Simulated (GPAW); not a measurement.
**A GW chain in GPAW: SnS (puckered monolayer (GeS type))**

Wanted: ground state, empty states, screening and self-energy for SnS (puckered monolayer (GeS type)).

Calculated with GPAW 26.7.0; LDA and many-body steps on it, plane waves.

**What was measured.**

- Gap 1.95 eV: optical gap from PL peak centre (broad emission); micro-photoluminescence, 543 nm excitation; monolayer (ensemble of liquid phase exfoliated monolayers drop cast on SiO2) on SiO2 (“Anisotropic Third Harmonic Generation in Two-Dimensional Tin Sulfide”, 2024, arxiv:2405.17281).

Most raw output is cut from this account.

### 1. Set-up

The cell holds 4 atoms: 2 Sn and 2 S. Its edges and angles: a = 4.371 Å, b = 3.642 Å, c = 13.400 Å, α = 90.0°, β = 90.0°, γ = 90.0°. Vacuum lies along c.

The start is a generated structure, not a measured one.

### 2. Relaxation

This step: GPAW 26.7.0; DFT, LDA, plane waves, PAW.

Gaps follow bond lengths, so the structure is brought to rest first.

Contents of run.py:

```python
import json
import numpy as np
from gpaw.mpi import world
from ase import Atoms
from ase.constraints import FixSymmetry
from ase.filters import FrechetCellFilter
from ase.optimize import BFGS
from gpaw import GPAW, PW, FermiDirac

atoms = Atoms(['Sn', 'S', 'Sn', 'S'],
    cell=[[4.3709538600, 0.0000000000, 0.0000000000],
      [0.0000000000, 3.6424615500, 0.0000000000],
      [0.0000000000, 0.0000000000, 13.4000000000]],
    scaled_positions=[[0.1000000000, 0.0000000000, 0.5906084963],
      [0.5000000000, 0.5000000000, 0.5761111368],
      [0.6000000000, 0.5000000000, 0.4093915037],
      [0.0000000000, 0.0000000000, 0.4238888632]],
    pbc=(True, True, False))
atoms.set_constraint(FixSymmetry(atoms))
atoms.calc = GPAW(mode=PW(550),
    xc='LDA',
    kpts={'size': (6, 8, 1), 'gamma': True},
    occupations=FermiDirac(0.02),
    convergence={'density': 1e-5},
    txt='relax.txt')
steps = []
opt = BFGS(FrechetCellFilter(atoms, mask=[1, 1, 0, 0, 0, 1]), logfile='bfgs.log')
opt.attach(lambda: steps.append([atoms.get_potential_energy(), atoms.cell[:], atoms.positions.copy(), atoms.get_forces()]))
converged = opt.run(fmax=0.03, steps=50)
res = {'converged': bool(converged), 'steps': steps, 'cell': atoms.cell[:], 'frac': atoms.get_scaled_positions()}

if world.rank == 0:
    with open('result.json', 'w') as f:
        json.dump(res, f, default=lambda x: x.tolist())
```

The run is started by

```sh
$ mpirun -n 4 gpaw python run.py
```

Elapsed: 5.5 min, on 4 MPI ranks of Arm Neoverse V1, shared host; peak memory 1.3 GiB; 22 min of CPU time.

Relaxation path:

| step | energy less that of the first step (eV) | largest force (eV/Å) |
| --- | --- | --- |
| 1 | 0.0000 | 3.3983 |
| 2 | -0.4733 | 2.0836 |
| 3 | -0.8371 | 0.6638 |
| 4 | -0.8909 | 0.1908 |
| 5 | -0.8984 | 0.0957 |
| 6 | -0.9015 | 0.1243 |
| 7 | -0.9097 | 0.1643 |
| 8 | -0.9217 | 0.1734 |
| 9 | -0.9356 | 0.1465 |
| 10 | -0.9441 | 0.0411 |
| 11 | -0.9478 | 0.1072 |
| 12 | -0.9511 | 0.1417 |
| 13 | -0.9569 | 0.1860 |
| 14 | -0.9625 | 0.1852 |
| 15 | -0.9660 | 0.1559 |
| 16 | -0.9680 | 0.1478 |
| 17 | -0.9705 | 0.1444 |
| 18 | -0.9741 | 0.1518 |
| 19 | -0.9791 | 0.1362 |
| 20 | -0.9827 | 0.0675 |
| 21 | -0.9832 | 0.0154 |

The atoms that moved most (Å):

| atom | dx | dy | dz | length |
| --- | --- | --- | --- | --- |
| Sn1 | -0.127 | 0.000 | 0.242 | 0.273 |
| Sn3 | -0.127 | 0.000 | -0.242 | 0.273 |
| S4 | 0.127 | 0.000 | -0.058 | 0.139 |
| S2 | 0.127 | 0.000 | 0.058 | 0.139 |

Final coordinates:

```xyz
4
Lattice="4.0237 0.0000 0.0000 0.0000 3.9775 0.0000 0.0000 0.0000 13.4000" Properties=species:S:1:pos:R:3
Sn    0.2757    0.0000    8.1564
S     2.1384    1.9888    7.7783
Sn    2.2876    1.9888    5.2436
S     0.1266    0.0000    5.6217
```

### 3. Ground state

The ground-state density comes first.

Contents of run.py:

```python
import json
import numpy as np
from gpaw.mpi import world
from ase import Atoms
from gpaw import GPAW, PW, FermiDirac

atoms = Atoms(['Sn', 'S', 'Sn', 'S'],
    cell=[[4.0237193225, 0.0000000000, 0.0000000000],
      [0.0000000000, 3.9775485263, 0.0000000000],
      [0.0000000000, 0.0000000000, 13.4000000000]],
    scaled_positions=[[0.0685198236, 0.0000000000, 0.6086853324],
      [0.5314552549, 0.5000000000, 0.5804678746],
      [0.5685198236, 0.5000000000, 0.3913146676],
      [0.0314552549, 0.0000000000, 0.4195321254]],
    pbc=(True, True, False))
calc = GPAW(mode=PW(450),
    xc='LDA',
    kpts={'size': (8, 8, 1), 'gamma': True},
    occupations=FermiDirac(0.001),
    nbands=-8,
    convergence={'density': 1e-6, 'bands': -3},
    maxiter=100,
    txt='gs.txt')
atoms.calc = calc
res = {'energy': atoms.get_potential_energy()}
kpts = calc.get_ibz_k_points()
res['kpts'] = kpts
res['eigenvalues'] = [calc.get_eigenvalues(kpt=k) for k in range(len(kpts))]
res['n_electrons'] = calc.get_number_of_electrons()
calc.write('gs.gpw')

if world.rank == 0:
    with open('result.json', 'w') as f:
        json.dump(res, f, default=lambda x: x.tolist())
```

The run is started by

```sh
$ mpirun -n 4 gpaw python run.py
```

Wall time 17 s (4 MPI ranks); peak memory 0.82 GiB; 68 s of CPU time.

This step gave:

| Quantity | Value |
| --- | --- |
| total energy | -20.10 eV |
| gap | 1.167 eV |
| k of the valence top | 0.375, 0, 0 |
| k of the conduction bottom | 0, 0, 0 |
| least direct gap | 1.228 eV |

The gap is indirect, with the least direct gap 0.06 eV higher.

### 4. Empty states on the mesh, 6×6×1 mesh, 358 bands

The sums over transitions need many empty states on a uniform mesh; this step solves for them.

Contents of run.py:

```python
import json
import numpy as np
from gpaw.mpi import world
from gpaw import GPAW

calc = GPAW('gs.gpw').fixed_density(kpts={'size': (6, 6, 1), 'gamma': True},
    parallel={'domain': 1, 'band': 1},
    txt='nscf.txt')
calc.diagonalize_full_hamiltonian(nbands=358)
calc.write('full.gpw', mode='all')
res = {}
kpts = calc.get_ibz_k_points()
res['kpts'] = kpts
res['eigenvalues'] = [calc.get_eigenvalues(kpt=k) for k in range(len(kpts))]
res['n_electrons'] = calc.get_number_of_electrons()

if world.rank == 0:
    with open('result.json', 'w') as f:
        json.dump(res, f, default=lambda x: x.tolist())
```

The run is started by

```sh
$ mpirun -n 4 gpaw python run.py
```

It took 6.8 min on 4 MPI ranks; peak memory 8 GiB.

Numbers from this step:

- gap: 1.228 eV
- k of the valence top: 0, 0, 0
- k of the conduction bottom: 0, 0, 0
- least direct gap: 1.228 eV
- k points computed: 16
- lowest point of the top converged band, above the valence top: 75.2807 eV

On this mesh the gap is 1.228 eV. The earlier step found 1.167 eV, so this mesh misses an edge.

### 5. Screening and self-energy, 6×6×1 mesh, 161 bands, screening to 48 eV

G0W0 replaces the xc potential by the self-energy, built once from these orbitals. Only a window of levels is corrected, while the sums run over the empty bands that the input names.

This step: G0W0 on LDA, plane waves, PAW.

Contents of run.py:

```python
import json
import numpy as np
from gpaw.mpi import world
from gpaw.response.g0w0 import G0W0

gw = G0W0('full.gpw',
    filename='gw',
    kpts=[0],
    bands=(18, 22),
    ecut=48,
    nbands=161,
    truncation='2D',
    integrate_gamma='sphere',
    q0_correction=True,
    frequencies={'type': 'nonlinear', 'domega0': 0.15, 'omega2': 15.0},
    eta=0.1,
    nblocksmax=True)
gw.calculate()
res = {mode: {k: v for k, v in r.items() if k != 'sigma_eskwn'}
       for mode, r in gw.all_results.items()}

if world.rank == 0:
    with open('result.json', 'w') as f:
        json.dump(res, f, default=lambda x: x.tolist())
```

The run is started by

```sh
$ mpirun -n 4 gpaw python run.py
```

Elapsed: 2.5 min, on 4 MPI ranks; peak memory 1.9 GiB.

Numbers from this step:

- G0W0 gap on the points computed: 2.039 eV
- least direct G0W0 gap on the computed points: 2.039 eV
- Z at the valence top: 0.7267
- Z at the conduction bottom: 0.7571
- starting gap on the mesh: 1.228 eV
- k of the valence top: 0, 0, 0
- k of the conduction bottom: 0, 0, 0

The gap on the mesh goes from 1.23 eV to 2.04 eV, a correction of +0.81 eV. The start differs from the 1.17 eV found before because the two sample other k points.

Limits: finite bands, cutoff and mesh; no spin-orbit coupling. v1 is the top filled band, c1 the lowest empty one. Levels before and after the correction, in eV, zero at the valence-band top of each column:

|  | conduction bottom | valence top |
| --- | --- | --- |
| Kohn-Sham | 1.23 | 0.00 |
| G0W0 | 2.04 | 0.00 |

|  | level | energy (eV) |
| --- | --- | --- |
| Kohn-Sham | Γ v2 | -1.958 |
| Kohn-Sham | Γ v1 | 0.000 |
| Kohn-Sham | Γ c1 | 1.228 |
| Kohn-Sham | Γ c2 | 3.549 |
| G0W0 | Γ v2 | -2.026 |
| G0W0 | Γ v1 | 0.000 |
| G0W0 | Γ c1 | 2.039 |
| G0W0 | Γ c2 | 4.323 |

### 6. Where the time went

Times are wall times on 4 MPI ranks of Arm Neoverse V1, shared host, good to a factor of about two.

| step | time | share | memory (GiB) |
| --- | --- | --- | --- |
| relaxation | 5.5 min | 37 % | 1.3 |
| ground state | 17 s | 2 % | 0.82 |
| empty states on the mesh | 6.8 min | 45 % | 8.0 |
| screening and self-energy | 2.5 min | 17 % | 1.9 |

### 7. Results

| Item | Value |
| --- | --- |
| LDA gap | 1.17 eV, indirect |
| G0W0 gap on the mesh | 2.04 eV |
| G0W0 gap over the zone (rigid shift) | 1.98 eV |
| GW settings | 6×6×1 mesh, 161 bands, screening to 48 eV, full frequency, Hilbert transform |
| known limits | not at the basis limit; no spin-orbit coupling |

In words: G0W0 moves the gap on the mesh from 1.23 eV to 2.04 eV (+0.81 eV), with Z of 0.73 and 0.76 at the edges. The mesh misses the band edges by 0.06 eV in all; a rigid shift gives 1.98 eV for the zone. Only 1 of the mesh's irreducible points was corrected, so a valley elsewhere could overtake. Against experiment, by G0W0@LDA: the direct gap of 2.04 eV lies +0.09 eV from the measured 1.95 eV (exciton, on SiO2, 2024). An exciton line or allowed optical edge lies below the quasiparticle gap by the binding energy; a forbidden edge can push the onset above it. The computed sheet is free-standing; a substrate or cover screens it further and lowers both gap and binding, while the exciton line moves little. The calculation has static nuclei and no excitons; a measured gap holds zero-point and thermal motion, which mostly lowers it. Bands and cutoff are finite, so the gap is not at the basis limit. The miss can reach some tenths of an eV and take either sign; the mesh is an error of its own. These stock PAW sets were not made for GW. In the G0W0 run levels were corrected at 1 k point alone, so a gap called «on the mesh» is the least over those, and an edge elsewhere would be missed. A denser mesh or path gives a starting gap of 1.17 eV: the GW mesh misses a band edge, so its gaps are not the fundamental one. The many-body steps are scalar-relativistic: spin-orbit coupling is not in them.

[Paths, hosts, dates, memory and timing lines, banners, echoed tables and standing remarks are left out of the program output.]

[Logs are printed without paths, hosts, clocks, repeated set-up lines and the standing remarks that a program may print on its own settings, such as how far it seeks lower states.]

[Runs of the session that timed out or met a known fault of the program may be left out.]

[Hosts, paths, dates, database ids (printed as entryN), source tags and the programs' standing remarks are cut or masked in the printed files.]
